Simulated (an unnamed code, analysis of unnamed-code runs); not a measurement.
# Cr_Al (0) in a 96-atom cell of AlN (P6_3mc), part 2 of 2

How does the lattice of AlN (P6_3mc) respond to Cr_Al at charge 0, and which states lie at the filling edge? The model is a cell of 96 host atoms with 1 Al taken out and 1 Cr put in.

unnamed code; plane-wave PAW DFT, LDA; relaxation and single points of a defect supercell.

So far: The starting structure; Geometry, LDA.

## 3. Single point

Level of this step: plane-wave PAW DFT, LDA; single point of a neutral defect supercell on the structure relaxed with LDA (unnamed code).

This run also reports how far each state near the gap is spread, and the spin density at the nuclei.

Contents of q0_M3.point/input.yaml:

```yaml
crystal:
  checkpoint: "../q0_M3.relax_smeared.run"
  host: checkpoint
basis:
  ecutwfc: 420
  xc_grid: 2
hamiltonian:
  xc: lda
kpoints:
  mp_grid: { grid: [1, 1, 1] }
magnetization:
  spin_polarized: true
  initial_magnetization: 3
  spin_locking: { lock_magnetization: hard }
scf:
  occupations: { method: fermi_dirac, width: 0.01 }
  max_iter: 100
output:
  forces: true
  eigenvalues: true
  charged_corrections:
    epsilon: [4.5, 4.5, 4.73]
    static_epsilon: [8.21, 8.21, 9.77]
    defect_position: [0.666667, 0.666667, 0.4985]
  eigenstates: { localisation: true }
  populations: true
  efg: {}
  band_densities: [{ bands: [v1, v1] }, { bands: [c1, c1] }]
  write_density: true
  write_potential: true
  volumetric_format: npy
  elf: true
checkpoint:
  write: "../q0_M3.point.run"
  compress: false
  write_wavefunctions: false
  write_every: 100000
```

On the command line:

```console
$ dft run input.yaml --threads 4 --pin off --max-ram 7536MiB --backend cpu --events-out ev --progress --plain --runs-dir out
```

Numbers of over 12 decimals in the logs are rounded to 6 here.

Output:

```text
[...]
crystal.checkpoint: the structure is that of <dir>, a `relax` run, at its step 13: its result, under lda at a charge of 0 e; 96 atoms read, 1 with a starting moment; no density is read with it (checkpoint.read); crystal.structure_sha256 for this input is
[...]
Crystal: 96 atoms, lattice volume = 980.230 Å³
Basis set: ecut = 420 eV, 19239 PW (Γ), exchange–correlation on 144×144×144 points (8 copies of the dense FFT grid, shifted against one another)
Bands: 295, of which v1, the nominal top of the filled ones, is band 198 counted from 1 (197 counted from 0)
Symmetry: 1 space group operations
[...]
k-points: 1
[...]
Starting moments: Σ|m| = 3 μB on 1 of 96 sites
[...]
SCF iter   1: F=—  HF=-45590.459281 eV  |F-HF|=—  |Δ(HF+E_count)|=         —  Δρ=6.84e-2 (↑6.84e-2 ↓6.83e-2)  dr2=2.20e2  dr2_m=3.11e-1  M=3.000 μB ∫|m|=3.207 μB  β_m=0.30  ethr=3.10e-3  ⟨swp⟩=6.0  Hψ=2596  notcnv=0  defer=24
[...]
SCF iter  13: F=-45518.752784 eV  HF=-45518.752784 eV  |F-HF|=9.75e-9  |Δ(HF+E_count)|=   2.35e-8  Δρ=8.65e-7 (↑8.65e-7 ↓5.67e-7)  dr2=1.57e-8  dr2_m=1.37e-9  M=3.000 μB ∫|m|=3.187 μB  ethr=2.53e-11  ⟨swp⟩=20.5  Hψ=5265  notcnv=0
SCF 1 converged in 13 iterations: F = -45518.752784 eV  dr2 = 1.57e-8
[...]
SCF converged after 13 iterations
[...]
Magnetization: 3.0000 μB (199.0000 up, 196.0000 down)
Absolute magnetization: 3.1919 μB (∫|ρ↑−ρ↓|, with the PAW one-centre terms)
[...]
Per-site moments (μB) at R_I (Å): [(3.351147968761733e-5, 0.773736), (3.328157682334404e-5, 0.773675), (6.432908824709347e-5, 0.773303), [... 93 left out ...]
Free energy (F): -45518.752784 eV
[...]
Internal energy: -45518.749840 eV  (E = F + TS)
E sigma→0 (E₀):  -45518.751312 eV
Entropy (-TS):   -0.002944 eV (-0.031 meV/atom)
Fermi energy:    9.954634 (↑ 9.954634, ↓ 9.035100) eV
[...]
--- Forces (eV/Å), atoms counted from 1 ---
  atom   1  Al     0.00028926     0.00080260    -0.00046272
  atom   2  Al    -0.00156536    -0.00057001     0.00008772
  [... 72 atoms left out ...]
  atom  75  Al     0.00028269     0.00188561    -0.00136169
  [... 1 atom left out ...]
  atom  77  Cr     0.00273248     0.00205158    -0.00043089
  [... 2 atoms left out ...]
  atom  80  N     -0.00141078    -0.00029966    -0.00016662
  [... 1 atom left out ...]
  atom  82  N     -0.00111704     0.00366049    -0.00074667
  atom  83  N     -0.00183795     0.00067152     0.00158131
  atom  84  N     -0.00316215    -0.00332212     0.00008451
  atom  85  Al     0.00180868    -0.00126813    -0.00117180
  atom  86  Al     0.00094070    -0.00168967     0.00110783
  atom  87  Al     0.00089630     0.00036801     0.00028725
  [... 4 atoms left out ...]
  atom  92  N     -0.00174861    -0.00041908    -0.00035284
  [... 4 atoms left out ...]
  max |Σ_I F_I| component: 1.52e-5 eV/Å
--- PAW observables at the nuclei: V_zz in 10²¹ V/m², potentials from the cell's mean, atoms counted from 1 ---
  [... 148 lines on atoms farther from the defect left out ...]
  atom  75  Al V_zz =    +0.836747   η = 0.3714   by run symmetry: allowed
            electrostatic potential = -1232.023383 V   contact ρ = 9981.562270 e/Å³   contact ρ_s (e/Å³): all electrons +0.116039, valence +0.117444
  [... 2 lines on atoms farther from the defect left out ...]
  atom  77  Cr V_zz =    -7.184387   η = 0.9685   by run symmetry: allowed
[...]
atom  80  N  V_zz =    +0.559163   η = 0.1168   by run symmetry: allowed
[...]
atom  82  N  V_zz =    -1.070872   η = 0.9833   by run symmetry: allowed
[...]
atom  83  N  V_zz =    +1.068138   η = 0.9991   by run symmetry: allowed
[...]
atom  84  N  V_zz =    -1.120115   η = 0.0168   by run symmetry: allowed
[...]
atom  85  Al V_zz =    +0.729239   η = 0.4715   by run symmetry: allowed
[...]
atom  86  Al V_zz =    +0.729966   η = 0.4674   by run symmetry: allowed
[...]
atom  87  Al V_zz =    +0.752428   η = 0.2176   by run symmetry: allowed
[...]
atom  92  N  V_zz =    +1.377591   η = 0.4444   by run symmetry: allowed
[...]
--- Band table (eV) ---
[...]
--- Löwdin populations: 96 sites ---
  site symbol       q [e]    m [muB]
     0     Al      1.9195     0.0004
     1     Al      1.9195     0.0004
  [... 72 atoms left out ...]
    74     Al      1.9410     0.0123
  [... 1 atom left out ...]
    76     Cr     12.9648     2.6381
  [... 2 atoms left out ...]
    79      N      6.0099    -0.0024
  [... 1 atom left out ...]
    81      N      5.9345     0.0244
    82      N      5.9338     0.0236
    83      N      5.9726     0.0569
    84     Al      1.9333     0.0103
    85     Al      1.9333     0.0102
    86     Al      1.9350     0.0134
  [... 4 atoms left out ...]
    91      N      5.9117    -0.0041
  [... 4 atoms left out ...]
  spilling = 0.007916 (of n_electrons = 395.000000)
--- Band densities, each state counted as filled ---
  window                                       electrons  max residual (eV)  cut levels
  bands: [v1, v1]                    1.000000 + 1.000000             2.3e-4           0
  bands: [c1, c1]                    1.000000 + 1.000000             2.0e-4           0
```

The job ended after 40 s (4 threads of Arm Neoverse V1, shared host; peak memory 1.8 GiB).

States next to the filling edge at the first k-point, on the run's own zero (eigenstates.tsv). The participation number counts the atoms that a state is spread over, of 96; bands count from 0.

```
spin  band  energy (eV)  occupation  participation  largest share on  share
down   190        6.609        1.00           39.0               N70   0.06
down   191        6.630        1.00           37.2               N80   0.04
down   192        6.637        1.00           40.8               N31   0.04
down   193        6.936        1.00           57.8               N24   0.03
down   194        6.941        1.00           58.7               N46   0.02
down   195        7.168        1.00           58.5               N19   0.02
down   196       10.902        0.00            1.9              Cr77   0.72
down   197       10.957        0.00            2.4              Cr77   0.64
down   198       11.097        0.00            2.5              Cr77   0.63
down   199       11.290        0.00            3.0              Cr77   0.57
down   200       11.411        0.00            3.5              Cr77   0.52
  up   193        6.926        1.00           56.0               N24   0.03
  up   194        6.927        1.00           56.1               N46   0.03
  up   195        7.156        1.00           57.4               N19   0.03
  up   196        8.835        1.00            1.9              Cr77   0.71
  up   197        8.940        1.00            1.9              Cr77   0.72
  up   198        9.921        0.97            2.8              Cr77   0.58
  up   199        9.988        0.03            2.9              Cr77   0.57
  up   200       10.229        0.00            2.8              Cr77   0.58
  up   201       11.628        0.00           94.3               N34   0.01
  up   202       12.199        0.00           85.9              Al89   0.02
  up   203       12.201        0.00           85.9               Al5   0.02
```

Under LDA at the zone centre alone, the highest filled state is spin up, spread over 3 of 96 atoms, and the lowest empty one, 0.07 eV above it, is spin up, spread over 3 of 96 atoms.

Löwdin populations of the atoms near the centre, and their excess over far atoms of the same element, which can also hold differences between inequivalent host sites (the log counts sites from 0):

```
atom  distance from the centre (Å)  electrons  excess
Cr77                          0.05     12.965       -
 N92                          1.89      5.912  -0.103
 N82                          1.93      5.935  -0.080
 N83                          1.94      5.934  -0.081
 N84                          1.96      5.973  -0.042
 N80                          3.03      6.010  -0.005
Al85                          3.04      1.933   0.012
Al86                          3.04      1.933   0.012
```

The largest moments in the atoms' spheres: Cr77 2.10, N84 0.02, N82 0.01, N83 0.01, Al52 0.00, Al30 0.00 μB.

Contact couplings A = (2/3) μ0 ge μB gN μN ρs / (2S h), for each element's most abundant magnetic isotope:

```
atom  isotope  distance from the centre (Å)  contact spin density (e/Å³)  A (MHz)
Cr77     53Cr                          0.05                        -1.78     22.3
Al52     27Al                          3.11                        0.222     12.8
Al30     27Al                          3.11                        0.221     12.7
Al78     27Al                          3.09                        0.182     10.5
Al76     27Al                          3.09                        0.180     10.4
Al87     27Al                          3.06                        0.174     10.0
Al74     27Al                          3.07                        0.120      6.9
Al73     27Al                          3.06                        0.120      6.9
Al75     27Al                          3.06                        0.116      6.7
Al85     27Al                          3.04                       0.0993      5.7
```

Spin density in the ac plane at fractional y = 0.667, through the centre, with atoms of Al and N and Cr within 0.45 Å of it.

Ten even steps from '0' (-0.1 e/Å³) to '9' (3.0 e/Å³), each cell a mean:
```
000000000000000000000000000000
000000000000000000000000000000
000000000000000000000000000000
000000000000000000000000000000
000000000000000000000000000000
000000000000000000000000000000
000000000000000000000000000000
000000000000000000000000000000
000000000000000000000000000000
000000000000000000000000000000
000000000000000000121100000000
000000000000000000279400000000
000000000000000000158410000000
000000000000000000011100000000
000000000000000000000000000000
000000000000000000000000000000
000000000000000000000000000000
000000000000000000000000000000
000000000000000000000000000000
000000000000000000000000000000
000000000000000000000000000000
000000000000000000000000000000
000000000000000000000000000000
000000000000000000000000000000
```
Columns run along a (10.7 Å), rows up along c (9.9 Å). Atoms in or near the plane, at fractional coordinates: Al at (0.00, 0.25), Al at (0.17, 0.50), N at (0.17, 0.19), N at (0.00, 0.44), Al at (0.00, 0.75), Al at (0.17, 0.00), N at (0.17, 0.69), N at (0.00, 0.94), Al at (0.50, 0.25), Cr at (0.67, 0.49), N at (0.67, 0.19), N at (0.49, 0.44), Al at (0.50, 0.75), Al at (0.67, 0.00) and more.

ELF in the ac plane at fractional y = 0.667, through the centre, with atoms of Al and N and Cr within 0.45 Å of it. It is the smooth field of the valence electrons, not physical close to the nuclei.

Values, 13 rows by 16 columns, each cell a mean:
```
0.49 0.79 0.11 0.07 0.13 0.07 0.50 0.64 0.48 0.79 0.11 0.07 0.13 0.07 0.50 0.64
0.79 0.55 0.13 0.10 0.07 0.04 0.33 0.77 0.79 0.55 0.13 0.10 0.07 0.04 0.33 0.77
0.25 0.33 0.46 0.42 0.19 0.05 0.11 0.24 0.26 0.32 0.43 0.40 0.19 0.05 0.11 0.23
0.09 0.77 0.57 0.69 0.48 0.07 0.13 0.05 0.09 0.76 0.57 0.69 0.48 0.07 0.13 0.05
0.16 0.66 0.68 0.73 0.38 0.04 0.09 0.10 0.16 0.63 0.64 0.68 0.36 0.04 0.09 0.10
0.29 0.29 0.45 0.41 0.14 0.04 0.12 0.26 0.25 0.20 0.42 0.34 0.10 0.05 0.12 0.26
0.68 0.68 0.05 0.04 0.12 0.08 0.48 0.72 0.67 0.38 0.84 0.70 0.11 0.09 0.46 0.73
0.56 0.73 0.15 0.11 0.11 0.06 0.47 0.63 0.59 0.46 0.26 0.24 0.10 0.06 0.45 0.67
0.65 0.33 0.18 0.15 0.08 0.04 0.22 0.62 0.64 0.30 0.18 0.16 0.09 0.04 0.20 0.60
0.05 0.58 0.70 0.69 0.37 0.07 0.11 0.04 0.05 0.59 0.70 0.70 0.38 0.07 0.11 0.04
0.16 0.79 0.47 0.65 0.46 0.06 0.13 0.09 0.16 0.79 0.48 0.65 0.46 0.06 0.12 0.09
0.13 0.44 0.79 0.73 0.26 0.03 0.07 0.10 0.13 0.43 0.78 0.72 0.25 0.03 0.06 0.10
0.62 0.42 0.09 0.09 0.10 0.06 0.29 0.58 0.62 0.43 0.09 0.09 0.11 0.06 0.29 0.59
```
Columns run along a (10.7 Å), rows up along c (9.9 Å). Atoms in or near the plane, at fractional coordinates: Al at (0.00, 0.25), Al at (0.17, 0.50), N at (0.17, 0.19), N at (0.00, 0.44), Al at (0.00, 0.75), Al at (0.17, 0.00), N at (0.17, 0.69), N at (0.00, 0.94), Al at (0.50, 0.25), Cr at (0.67, 0.49), N at (0.67, 0.19), N at (0.49, 0.44), Al at (0.50, 0.75), Al at (0.67, 0.00) and more.

Electrostatic potential energy in the ac plane at fractional y = 0.667, through the centre, with atoms of Al and N and Cr within 0.45 Å of it. With pseudopotentials it is smooth inside the atoms' cores, unlike the true potential.

Ten even steps from '_' (-45 eV) to '@' (12 eV), each cell a mean:
```
__--##**##%%**##@@@@@@@@@@##..__--##**##%%**##@@@@@@@@@@##..
__::####****##%%@@@@@@@@@@**____::####****##%%@@@@@@@@@@**__
--**@@@@%%%%@@@@@@@@@@@@@@%%++--**@@@@%%%%@@@@@@@@@@@@@@%%++
##%%@@@@@@@@@@@@@@@@@@@@@@%%%%##%%@@@@@@@@@@@@@@@@@@@@@@%%##
****##@@@@@@@@@@@@@@@@@@%%##******##@@@@@@@@@@@@@@@@@@%%##**
%%####%%####%%@@@@@@@@@@%%**##%%####%%####%%@@@@@@@@@@%%**%%
%%**##**..__==%%@@@@@@@@%%**##%%**##**::__==%%@@@@@@@@%%**##
**##%%**____::%%@@@@@@@@@@##****##%%**____::%%@@@@@@@@@@##**
%%@@@@%%++==**@@@@@@@@@@@@@@%%%%@@@@%%++==**@@@@@@@@@@@@@@%%
@@@@@@%%####%%@@@@@@@@@@@@@@@@@@@@@@@@####%%@@@@@@@@@@@@@@@@
@@@@%%##******##@@@@@@@@@@@@@@@@@@@@**----==##@@@@@@@@@@@@@@
##%%%%**%%%%##**%%@@@@@@@@@@%%##%%##==::::::++%%@@@@@@@@@@%%
__--##**##%%**##@@@@@@@@@@**..__++##==::::::++%%@@@@@@@@##..
__::####****##%%@@@@@@@@@@++____--%%##==--++%%@@@@@@@@@@**__
==**@@@@%%%%@@@@@@@@@@@@@@%%==--##@@@@%%%%%%@@@@@@@@@@@@%%++
##%%@@@@@@@@@@@@@@@@@@@@@@%%####%%@@@@@@@@@@@@@@@@@@@@@@%%##
****##@@@@@@@@@@@@@@@@@@%%##******%%@@@@@@@@@@@@@@@@@@%%##**
%%####%%####%%@@@@@@@@@@%%**%%%%####%%##**%%@@@@@@@@@@%%**%%
%%**##**..__==%%@@@@@@@@%%**##%%**##**..__--%%@@@@@@@@%%**##
**##%%**____::%%@@@@@@@@@@##****##%%**____::%%@@@@@@@@@@##**
%%@@@@%%++==**@@@@@@@@@@@@@@%%%%%%@@%%++==##@@@@@@@@@@@@@@%%
@@@@@@%%####%%@@@@@@@@@@@@@@@@@@@@@@%%####%%@@@@@@@@@@@@@@@@
@@@@%%##******##@@@@@@@@@@@@@@@@@@%%##******##@@@@@@@@@@@@@@
##%%%%**%%%%##**%%@@@@@@@@@@%%##%%%%**%%%%##**%%@@@@@@@@@@%%
```
Columns run along a (10.7 Å; values clipped at the 3rd and 97th percentile), rows up along c (9.9 Å). Atoms in or near the plane, at fractional coordinates: Al at (0.00, 0.25), Al at (0.17, 0.50), N at (0.17, 0.19), N at (0.00, 0.44), Al at (0.00, 0.75), Al at (0.17, 0.00), N at (0.17, 0.69), N at (0.00, 0.94), Al at (0.50, 0.25), Cr at (0.67, 0.49), N at (0.67, 0.19), N at (0.49, 0.44), Al at (0.50, 0.75), Al at (0.67, 0.00) and more.

From the caveats of place-levels on the LDA run of this state at the zone centre alone, each cut to its opening words:

- charge 0 (3 μB): its only k-point is the zone centre, where a defect's energies can be off by tenths of an eV or more
- charge 0 (3 μB): flagged: stability check not made

## 4. Results

- charge: 0
- total moment: 3.00 μB, locked in the input
- energy gained in the first finished relaxation of this state as set up: 2.77 eV, from the randomly displaced start
- largest displacement from the ideal sites: 0.09 Å
- neighbours of Cr77: N 1.93, N 1.93, N 1.93, N 1.94, N 2.98, Al 3.01, Al 3.03, Al 3.03 Å
- move of Cr77 off its site: 0.05 Å
- highest filled state at the first k-point: spin up, spread over 3 of 96 atoms
- lowest empty state at the first k-point: 0.07 eV above it, spin up, spread over 3 of 96 atoms
- largest moment in an atom's sphere: 2.10 μB on Cr77
- largest contact hyperfine coupling: 22 MHz (53Cr, Cr77)

What this shows: At charge 0 the cell relaxes by 2.77 eV from its start (a figure that depends in part on that start) in its first finished relaxation; after the last one (LDA) atoms stand up to 0.09 Å from the ideal sites; at the first k-point the highest filled state is spread over 3 of 96 atoms and the lowest empty one lies 0.07 eV above it. place-levels (LDA) holds charge 0 at 3 μB. The energy fell by 2.766 eV from the randomly displaced start; against the sites as typed, N84 ends farthest off, by 0.09 Å, once the mean shift is taken out. Keep in mind: sampling at the zone centre alone can move energies of charged and open-shell states by tenths of an eV or more in cells of this size; LDA makes the gap too small and tends to spread out bound carriers.

[Logs are printed without paths, hosts, clocks, repeated set-up lines and the standing remarks that a program may print on its own settings, such as how far it seeks lower states.]

[Hosts, paths, dates, database ids (printed as entryN), source tags and the programs' standing remarks are cut or masked in the printed files.]

[A defect's name tells the site on which it was built; relaxed atoms can leave that site.]

[For some hosts the program warned that the k-mesh of the response run may be too coarse for force constants and the static dielectric constant; such warnings are not shown here.]
